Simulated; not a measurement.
# How high a cutoff does the level of V_O in ZrO2 (P2_1/c) need?

Aim: the (+1/0) level of V_O in ZrO2 (P2_1/c) as a function of the plane-wave cutoff, with the cost of each choice. The model is a cell of 96 host atoms with 1 O taken out; the atoms are relaxed once and then held.

Calculated with an electronic-structure code; plane-wave PAW DFT; relaxations with PBEsol, then single points with PBEsol, on supercells at fixed charge in a uniform background.

### 1. The structure

The cell holds 95 atoms: 32 Zr and 63 O. Cell: a = 10.256 Å, b = 10.422 Å, c = 10.592 Å, α = 90.0°, β = 99.6°, γ = 90.0°. It derives from ZrO2 (space group P2_1/c). Nearest the centre at fractional (0.465, 0.418, 0.579): Zr14 at 2.05 Å, Zr87 at 2.06 Å, Zr1 at 2.15 Å, O10 at 2.54 Å, O76 at 2.58 Å, O11 at 2.80 Å, O23 at 2.80 Å, O65 at 2.83 Å. The cell carries charge +1.

The host's dielectric constants go in as inputs: principal values (5.00, 5.46, 5.47) for the electrons alone, principal values (16.87, 21.49, 23.56) with the ions, computed on the host (DFPT, PBEsol).

The cell's shortest repeat is 10.3 Å.

### 2. Relaxing both charge states, PBEsol

The study needs fixed structures, so each charge is relaxed once, at one point at (¼, ¼, ¼), from small random displacements that break the symmetry of the site.

qp1_M1.relax/input.yaml

```yaml
crystal:
  lattice:
    - [5.12791103, 0.0, -0.00711243]
    - [0.0, 5.21122333, 0.0]
    - [-0.87670002, 0.0, 5.22293672]
  atoms:
    - { symbol: Zr, position: [0.722848, 0.956728, 0.790526] }
    - { symbol: Zr, position: [0.722848, 0.543272, 0.290526] }
    - { symbol: Zr, position: [0.277152, 0.456728, 0.709474] }
    - { symbol: Zr, position: [0.277152, 0.043272, 0.209474] }
    - { symbol: O, position: [0.069978, 0.163527, 0.841349] }
    - { symbol: O, position: [0.069978, 0.336473, 0.341349] }
    - { symbol: O, position: [0.551339, 0.257718, 0.020488] }
    - { symbol: O, position: [0.448661, 0.757718, 0.479512] }
    - { symbol: O, position: [0.551339, 0.242282, 0.520488] }
    - { symbol: O, position: [0.448661, 0.742282, 0.979512] }
    - { symbol: O, position: [0.930022, 0.663527, 0.658651] }
    - { symbol: O, position: [0.930022, 0.836473, 0.158651] }
  supercell: [2, 2, 2]
  defects: [{ vacancy: 23 }]
total_charge: 1
basis:
  ecutwfc: 420
  xc_grid: 2
hamiltonian:
  xc: pbesol
  pseudopotentials: { kind: paw, paw: { folder: soft_1 }, xc_functional: pbe }
kpoints:
  mp_grid: { grid: [1, 1, 1], shift: [0.25, 0.25, 0.25] }
magnetization:
  spin_polarized: true
  initial_magnetization: 1
  spin_locking: { lock_magnetization: hard }
scf:
  occupations: { method: fixed }
  max_iter: 100
output:
  forces: true
  charged_corrections:
    epsilon: [[5.4, 0.0, 0.17], [0.0, 5.46, 0.0], [0.17, 0.0, 5.07]]
    static_epsilon: [[23.33, 0.0, 1.23], [0.0, 21.49, 0.0], [1.23, 0.0, 17.1]]
    defect_position: [0.465011, 0.418237, 0.579326]
relax:
  f_tol: 0.015
  max_steps: 60
  random_displacement: { amplitude: 0.04, seed: 7436 }
checkpoint:
  write: "../qp1_M1.relax.run"
  compress: false
  write_wavefunctions: true
  write_every: 100000
```

Command:

```bash
$ dft run input.yaml --threads 32 --pin off --max-ram 84787MiB --backend cuda --events-out ev --progress --plain --runs-dir out --max-vram 78GiB
```

Numbers of over 12 decimals in the logs are rounded to 6 here.

Log:

```text
[... repeated set-up lines and file paths are left out, and long positions are rounded to six places ...]
Engine: dft, aarch64-unknown-linux-gnu
Pseudopotentials: kind: paw
Pseudopotential: Zr, paw, valence charge 12, recommended cutoff 420 eV (normal), soft_1/Zr.paw
Pseudopotential: O, paw, valence charge 6, recommended cutoff 420 eV (normal), soft_1/O.paw
Functional definition: PBEsol
  exchange = pbesol_x
  correlation = pbesol_c
[...]
Crystal: 95 atoms, lattice volume = 1116.307 Å³
Basis set: ecut = 420 eV, 21833 PW (Γ), exchange–correlation on 144×144×144 points (8 copies of the dense FFT grid, shifted against one another)
Bands: 476, of which v1, the nominal top of the filled ones, is band 381 counted from 1 (380 counted from 0)
Symmetry: 1 space group operations
k-points: 1
Non-local potential: Zr, projectors of the file, l = 0: 3, l = 1: 2, l = 2: 2, l = 3: 1
Non-local potential: O, projectors of the file, l = 0: 2, l = 1: 2, l = 2: 1
PAW form: soft (Blöchl's): semilocal exchange-correlation on the pseudo side does not see the compensation charge
PAW frozen core: Zr, regenerated for the run's functional, and the local potential with it (the file was generated under x = pbe(κ = 0.804, μ = 0.219515), c = pbe(β = 0.066725))
PAW frozen core: O, regenerated for the run's functional, and the local potential with it (the file was generated under x = pbe(κ = 0.804, μ = 0.219515), c = pbe(β = 0.066725))
PAW one-centre angular grid: Zr, 590 points (default); XC on 64 Gauss nodes
PAW one-centre angular grid: O, 110 points (default); XC on 64 Gauss nodes
Initial density: superposition of atomic densities (chi_scale 0.1, normalization cell, long waves kept (reshape's long-wave potential 0.32 eV rms))
Starting moments: Σ|m| = 1 μB on 95 of 95 sites
Initial wavefunctions: pseudopotential atomic-orbital guess
[...]
Functional: x = pbesol(κ = 0.804, μ = 0.123457), c = pbesol(β = 0.046)
SCF iter   1: F=—  HF=-167636.723079 eV  |Δ(HF+E_count)|=         —  Δρ=2.67e-2 (↑2.63e-2 ↓2.67e-2)  dr2=2.93e1  dr2_m=7.22e-2  M=1.000 μB ∫|m|=1.063 μB  Hψ=2900
preconditioner: auto → Resta (q_TF=auto, 2.560 Å⁻¹)  ε∞=4.1  [insulator: Δε(μ)=1.380 eV  Ē_g=16.755 eV  n_scr=316 (ndim 8)  ℏωp=29.3 eV  f_vac=0.000  ε∞_Penn≈4.1]
spin=Collinear: Resta preconditioning applied to the charge; magnetization (m = ρ↑ − ρ↓) channel mixes plain (no charge-response kernel on spin).
SCF iter   2: F=—  HF=-167634.722639 eV  |Δ(HF+E_count)|=    2.00e0  Δρ=1.96e-2 (↑1.94e-2 ↓1.96e-2)  dr2=1.56e1  dr2_m=3.94e-2  M=1.000 μB ∫|m|=1.055 μB  Hψ=1022
[...]
SCF iter  10: F=-167632.701569 eV  HF=-167632.701568 eV  |Δ(HF+E_count)|=   2.49e-6  Δρ=4.57e-6 (↑4.57e-6 ↓4.50e-6)  dr2=7.87e-7  dr2_m=2.23e-9  M=1.000 μB ∫|m|=1.041 μB  Hψ=2639
SCF 1 converged in 10 iterations: F = -167632.701569 eV  dr2 = 7.87e-7
[...]
relax step   1: F+E_penalty+E_count = -167632.70156886 eV  Δ(F+E_penalty+E_count) = +0.000e0 eV  max|allowed force component| = 2.694e0 eV/Å  Δτ_max = 0.0000 Å  (10 SCF iters, dr2 threshold 5.63e-6 eV, accepted)
[...]
relax step   2: F+E_penalty+E_count = -167634.34159750 eV  Δ(F+E_penalty+E_count) = -1.640e0 eV  max|allowed force component| = 1.219e0 eV/Å  Δτ_max = 0.1972 Å  (6 SCF iters, dr2 threshold 1.00e-4 eV, accepted)
[...]
relax step   4: F+E_penalty+E_count = -167634.70888774 eV  Δ(F+E_penalty+E_count) = -6.359e-3 eV  max|allowed force component| = 6.755e-2 eV/Å  Δτ_max = 0.0638 Å  (7 SCF iters, dr2 threshold 7.87e-7 eV, accepted)
[...]
relax step   6: F+E_penalty+E_count = -167634.70996958 eV  Δ(F+E_penalty+E_count) = -7.462e-8 eV  max|allowed force component| = 1.462e-2 eV/Å  Δτ_max = 0.0000 Å  (2 SCF iters, accepted)
[...]
NSCF: frozen V_eff on 1 k-points
[...]
SCF converged after 2 iterations
Magnetization: 1.0000 μB (381.0000 up, 380.0000 down)
Absolute magnetization: 1.0426 μB (∫|ρ↑−ρ↓|, with the PAW one-centre terms)
Spin contamination: 0.0018 ħ² per cell (⟨S²⟩ above its minimum at these occupations)
Per-site moments (μB) at R_I (Å): [(0.061110, 0.842788), (0.000995689, 0.844847), (0.00225708, 0.845714), [... 6 left out ...]
Free energy (F): -167634.709970 eV
Harris-Foulkes:  -167634.709970 eV  (|F-HF|=1.72e-8)
Internal energy: -167634.709970 eV  (E = F + TS)
E sigma→0 (E₀):  -167634.709970 eV
Fermi energy:    12.855776 (↑ 12.855776, ↓ 10.270679) eV
--- Per-component energies (eV) ---
  E_band       = -2997.663548
  E_kinetic    = 20760.673437
  E_local      = -39809.062600  (includes V_loc(G=0)·N_el)
  E_nonlocal   = 5664.866993
  E_hartree    = 13874.562490
  E_xc         = -9417.208818
  E_vxc        = -11612.181317  (∫ρ·V_xc dr)
  E_paw        = -102979.163891  (= ΣΔE_a)
  E_vpaw       = -5751.136894  (= ΣTr[D̂ρ^β])
  E_aug_tail   = 0.048194  (compensation charges beyond the density's cutoff)
  E_ewald      = -55736.951985
  E_core_change = 7.526210  (= ΣΔE_core)
  E_smearing   = -0.000000  (= −TS)
  E_closure    = 0.000000  (closes the sum)
  E_deformation_potential = 20.338688  (in the stress; not in F)
  Σ components = -167634.709970   (vs F -167634.709970, Δ=0.00e0)
--- Forces (eV/Å), atoms counted from 1 ---
  atom   1  Zr    -0.00573079     0.01234713    -0.00887456
  atom   2  Zr     0.00265489     0.00198344    -0.00912886
  [... 4 atoms left out ...]
  [... 89 more lines of this table ...]
  max |Σ_I F_I| component: 5.82e-5 eV/Å
--- Charged-cell corrections in eV (Makov–Payne, q = +1.000 e, ε = [[23.330, 0.000, 1.230], [0.000, 21.490, 0.000], [1.230, 0.000, 17.100]]) ---
  F (periodic)     = -167634.709970  (uncorrected; the corrections below are reported, never added to it)
  E_corr1          = +0.095665  (monopole, q²α_M/2ε̄L, of the cell on which ε is isotropic)
  F Makov-Payne    = -167634.614305  (F + E_corr1; no measured alignment; for a localised charge, not one spread in a band: unchecked)
  no potential alignment in this run, which stands beside a crystal: run the host's input off dft write-host-input, and read the two finished runs by dft place-levels (neither reads a slab, a wire or a sheet, whose cell leaves a vacuum)
--- Band table (eV) ---
  k-point 0 ↑: bands = ["-37.0609", "-36.9721", "-36.9700", "-36.9474", "-36.9270", "-36.9242", "-36.9148", "-36.9096", "-36.9031", [... rest cut ...]
  k-point 0 ↓: bands = ["-37.0050", "-36.9666", "-36.9492", "-36.9257", "-36.9241", "-36.9134", "-36.9088", "-36.9031", "-36.9002", [... rest cut ...]
--- Relaxed structure (6 steps of the walk, 6 accepted, 0 SCFs on fresh bases) ---
  F+E_penalty+E_count = -167634.70996958 eV   max|allowed force component| = 1.462e-2 eV/Å
  atoms:
    - { symbol: Zr, position: [0.358597, 0.482959, 0.389018] }
    - { symbol: Zr, position: [0.360359, 0.270826, 0.145570] }
    [... 4 atoms left out ...]
  [... 89 more lines of this table ...]
```

Elapsed: 10 s, on 1 × NVIDIA GB200 with 32 threads of Arm Neoverse V2, shared host; peak memory 2 GiB; 25 s of CPU time.

Step by step:

```
step  energy less that of the first step (eV)  largest force component (eV/Å)
   1                                   0.0000                          2.6938
   2                                  -1.6400                          1.2186
   3                                  -2.0010                          0.1122
   4                                  -2.0073                          0.0676
   5                                  -2.0084                          0.0146
   6                                  -2.0084                          0.0146
```

The atoms that moved most (Å, from the sites as typed, ahead of the random displacement, the mean shift of all atoms taken out):

```csv
atom,dx,dy,dz,length
O10,0.172,-0.005,0.052,0.180
O23,0.052,0.099,-0.114,0.160
O89,-0.040,-0.099,0.032,0.112
Zr14,-0.062,-0.079,0.039,0.108
Zr87,0.093,0.041,0.016,0.103
O65,0.009,0.065,-0.061,0.089
O76,-0.013,-0.034,0.075,0.084
Zr1,-0.015,0.048,-0.066,0.083
```

Neighbours of the ideal centre at the end:

```csv
atom,distance (Å)
Zr87,2.159
Zr14,2.159
Zr1,2.230
O10,2.369
O76,2.501
O23,2.653
O89,2.742
O65,2.752
O11,2.754
```

```csv
charge,moment set (μB),steps,largest displacement (Å),time
0,0,7,0.08,9.2 s
+1,1,6,0.18,10 s
```

The relaxation ends 21 meV an atom lower than the displaced start, with a largest force component of 0.015 eV/Å.

### 3. First setting: 250 eV

Total energies converge slowly with the cutoff, but a level is a difference between cells with the same atoms, so much of the error should cancel. The host is run again at each cutoff.

qp1_M1.e250/input.yaml

```yaml
crystal:
  checkpoint: "../qp1_M1.relax.run"
  host: checkpoint
total_charge: 1
basis:
  ecutwfc: 250
  xc_grid: 2
hamiltonian:
  xc: pbesol
  pseudopotentials: { kind: paw, paw: { folder: soft_1 }, xc_functional: pbe }
kpoints:
  mp_grid: { grid: [1, 1, 1], shift: [0.25, 0.25, 0.25] }
magnetization:
  spin_polarized: true
  initial_magnetization: 1
  spin_locking: { lock_magnetization: hard }
scf:
  occupations: { method: fixed }
  max_iter: 100
output:
  forces: true
  charged_corrections:
    epsilon: [[5.4, 0.0, 0.17], [0.0, 5.46, 0.0], [0.17, 0.0, 5.07]]
    static_epsilon: [[23.33, 0.0, 1.23], [0.0, 21.49, 0.0], [1.23, 0.0, 17.1]]
    defect_position: [0.465011, 0.418237, 0.579326]
  eigenvalues: true
checkpoint:
  write: "../qp1_M1.e250.run"
  compress: false
  write_wavefunctions: false
  write_every: 100000
```

Log:

```text
[...]
Warning: basis.ecutwfc = 250 eV is below the records' recommended 420 eV, and the density's cutoff is lower with it unless basis.ecutrho_ratio is high enough to keep the records' density cutoff: compare with a run at a higher cutoff
crystal.checkpoint: the structure is that of <dir>, a `relax` run, at its step 6: its result, under pbesol at a charge of 1 e; 95 atoms read, 0 with a starting moment; no density is read with it (checkpoint.read); crystal.structure_sha256 for this input is
[...]
device memory: the entry about to start is reckoned to put 6.8 GiB on a device that reports 161.7 GiB free (of which the cap on the GPU budget leaves the run 78.0 GiB)
GPU FFT provider: cuFFT
GPU libraries: cuBLAS 13.8.1, cuFFT 12.4.0, cuSOLVER 12.3.2
GPU matrix products: emulated (plane waves: as basis.precision tells), large ones in fixed point in workspaces of 1.00 GiB
Crystal: 95 atoms, lattice volume = 1116.307 Å³
Basis set: ecut = 250 eV, 10021 PW (Γ), exchange–correlation on 108×108×120 points (8 copies of the dense FFT grid, shifted against one another)
Bands: 476, of which v1, the nominal top of the filled ones, is band 381 counted from 1 (380 counted from 0)
Symmetry: 1 space group operations
[...]
k-points: 1
[...]
Starting moments: Σ|m| = 1 μB on 95 of 95 sites
[...]
GPU buffer pool allocated for 174960 grid points (all kernels)
GPU transforms: local potential and band sums: pruned to the plane-wave sphere, on 54×54×54
[...]
SCF iter   1: F=—  HF=-167548.107480 eV  |Δ(HF+E_count)|=         —  Δρ=3.69e-2 (↑3.69e-2 ↓3.67e-2)  dr2=3.10e1  dr2_m=6.54e-2  M=1.000 μB ∫|m|=1.051 μB  Hψ=3066
[...]
SCF iter  11: F=-167541.020193 eV  HF=-167541.020193 eV  |Δ(HF+E_count)|=   3.32e-7  Δρ=1.03e-6 (↑1.03e-6 ↓1.01e-6)  dr2=5.27e-8  dr2_m=6.30e-11  M=1.000 μB ∫|m|=1.038 μB  Hψ=4431
SCF 1 converged in 11 iterations: F = -167541.020193 eV  dr2 = 5.27e-8
[...]
SCF converged after 11 iterations
Stability checked in part: among states of this total moment the steps that led to this state did not find it unstable. No probe was made; neither looks for a lower state of another moment (fixed_total_moment; see scf.lower_state_search)
Magnetization: 1.0000 μB (381.0000 up, 380.0000 down)
Absolute magnetization: 1.0421 μB (∫|ρ↑−ρ↓|, with the PAW one-centre terms)
[...]
Per-site moments (μB) at R_I (Å): [(0.061003, 0.842788), (0.00100742, 0.844847), (0.00227399, 0.845714), [... 6 left out ...]
Free energy (F): -167541.020193 eV
[...]
Internal energy: -167541.020193 eV  (E = F + TS)
E sigma→0 (E₀):  -167541.020193 eV
Fermi energy:    12.868385 (↑ 12.868385, ↓ 10.271416) eV
[...]
--- Forces (eV/Å), atoms counted from 1 ---
  atom   1  Zr     0.04017248     0.00448146    -0.05525629
  atom   2  Zr     0.14045763    -0.00944850     0.01266927
  [... 4 atoms left out ...]
  [... 89 more lines of this table ...]
  max |Σ_I F_I| component: 1.42e-5 eV/Å
[...]
F Makov-Payne    = n/a  (the rows are of the electrons' constant alone; dft place-levels tells what screens the charge)
[...]
--- Band table (eV) ---
[...]
```

The job ended after 2.3 s (1 × NVIDIA GB200 with 32 threads; peak memory 1.2 GiB).

Reading the cycles: dr2 is the Hartree energy of the density residual (eV), the measure of convergence; HF is the Harris–Foulkes estimate of the energy, which meets the free energy F at convergence.

Both charges and the host at this setting go to place-levels, which corrects for the image charge and aligns the potentials.

levels.e250.yaml

```yaml
host:
  run: host.e250.run
states: [q0.e250.run, qp1_M1.e250.run]
geometry_from:
  q0.e250.run: q0.relax.run
  qp1_M1.e250.run: qp1_M1.relax.run
  host.e250.run: host.relax.run
```

Command:

```bash
$ dft place-levels levels.e250.yaml -- --threads 32 --pin off --max-ram 84787MiB
```

Log:

```text
(+1/0) 3.065 eV above the valence edge, 0.534 eV under the conduction edge
  edges by pbesol, gap 3.599 eV; the host is sampled to repeats of 14.62 Å
  the defect's cells are sampled to repeats of 14.62 Å, like sampling
  charge +1: -167541.0107 eV with its correction of +0.009 eV, at epsilon [[23.33, 0, 1.23], [0, 21.49, 0], [1.23, 0, 17.1]], aligned at sites: -0.0862 eV, mean over 49 atomic sites at or beyond 5.13 Å from the defect at [0.4650, 0.4182, 0.5793], with [...]
  charge 0: +0.000 eV for its dipole among its images, +0.000 omitted
  of states[1] (qp1_M1.e250.run): how wide its charge is, is not read beside other atoms or cores, and a band state would take no correction. [...]
```

The job ended after 0.19 s (32 threads).

At this setting the gap is 3.599 eV and (+1/0) lies 3.065 eV above the valence top.

### 4. The other settings

In the defect's inputs only the studied keys change. The next input; the others follow the same pattern (350 eV, 420 eV, 500 eV, 600 eV and 750 eV):

qp1_M1.e300/input.yaml, as its differences from qp1_M1.e250/input.yaml of step 3:

```diff
@@ -5,3 +5,3 @@
 basis:
-  ecutwfc: 250
+  ecutwfc: 300
   xc_grid: 2
@@ -27,3 +27,3 @@
 checkpoint:
-  write: "../qp1_M1.e250.run"
+  write: "../qp1_M1.e300.run"
   compress: false
```

### 5. Result against cost

Times of the states on 1 × NVIDIA GB200 with 32 threads of Arm Neoverse V2, shared host; the host is run again at each setting, small cells on the processor where the program's card isn't needed:

```
plane-wave cutoff  gap (eV)  (+1/0) above the valence top (eV)  under the conduction bottom (eV)  level less that at 750 eV (meV)  time, both charge states  time, host and placing  peak memory of a state (GiB)
           250 eV     3.599                              3.065                             0.534                               34                     4.4 s                   5.7 s                           1.2
           300 eV     3.583                              3.022                             0.561                              -10                       5 s                   5.6 s                           1.2
           350 eV     3.596                              3.032                             0.564                                0                     5.1 s                   6.1 s                           1.2
           420 eV     3.596                              3.032                             0.564                                0                     5.9 s                   6.4 s                           1.3
           500 eV     3.596                              3.032                             0.564                                0                     6.2 s                    35 s                           1.4
           600 eV     3.595                              3.032                             0.564                                0                     7.2 s                    10 s                           1.4
           750 eV     3.595                              3.032                             0.564                                0                     7.1 s                    14 s                           1.5
```

### 6. What came out

```json
{
 "(plus 1/0) level, 250 eV": "3.07 eV",
 "(plus 1/0) level, 300 eV": "3.02 eV",
 "(plus 1/0) level, 350 eV": "3.03 eV",
 "(plus 1/0) level, 420 eV": "3.03 eV",
 "(plus 1/0) level, 500 eV": "3.03 eV",
 "(plus 1/0) level, 600 eV": "3.03 eV",
 "(plus 1/0) level, 750 eV": "3.03 eV"
}
```

In words: Over the settings in the table the level spans 0.044 eV; from 300 eV on, both the level and its depth under the conduction bottom lie within 0.02 eV of the reference (750 eV, 3.03 eV). The largest miss of the level above the valence top is 34 meV, with 250 eV. The total energy of the charged cell falls by 93.9 eV over the same range, so nearly all of the basis error cancels in the level. Cell and atoms were held and forces were not judged; the files' recommended cutoff is 420 eV. Only the charges 0 and +1 were run, each from one start, so (+1/0) need not be a change between stable states. The host ran in cells of different size at different settings, so its times don't compare. What this leaves open: one k-point off the zone centre stands for the whole zone; PBEsol makes the gap too small and tends to spread out bound carriers.

[Logs are printed without paths, hosts, clocks, repeated set-up lines and the standing remarks that a program may print on its own settings, such as how far it seeks lower states.]

[Hosts, paths, dates, database ids (printed as entryN), source tags and the programs' standing remarks are cut or masked in the printed files.]

[Where a table of states has a column of steps, it counts the stored structures, which are thinned; the runs took as many ionic steps or more.]

[For some hosts the program warned that the k-mesh of the response run may be too coarse for force constants and the static dielectric constant; such warnings are not shown here.]
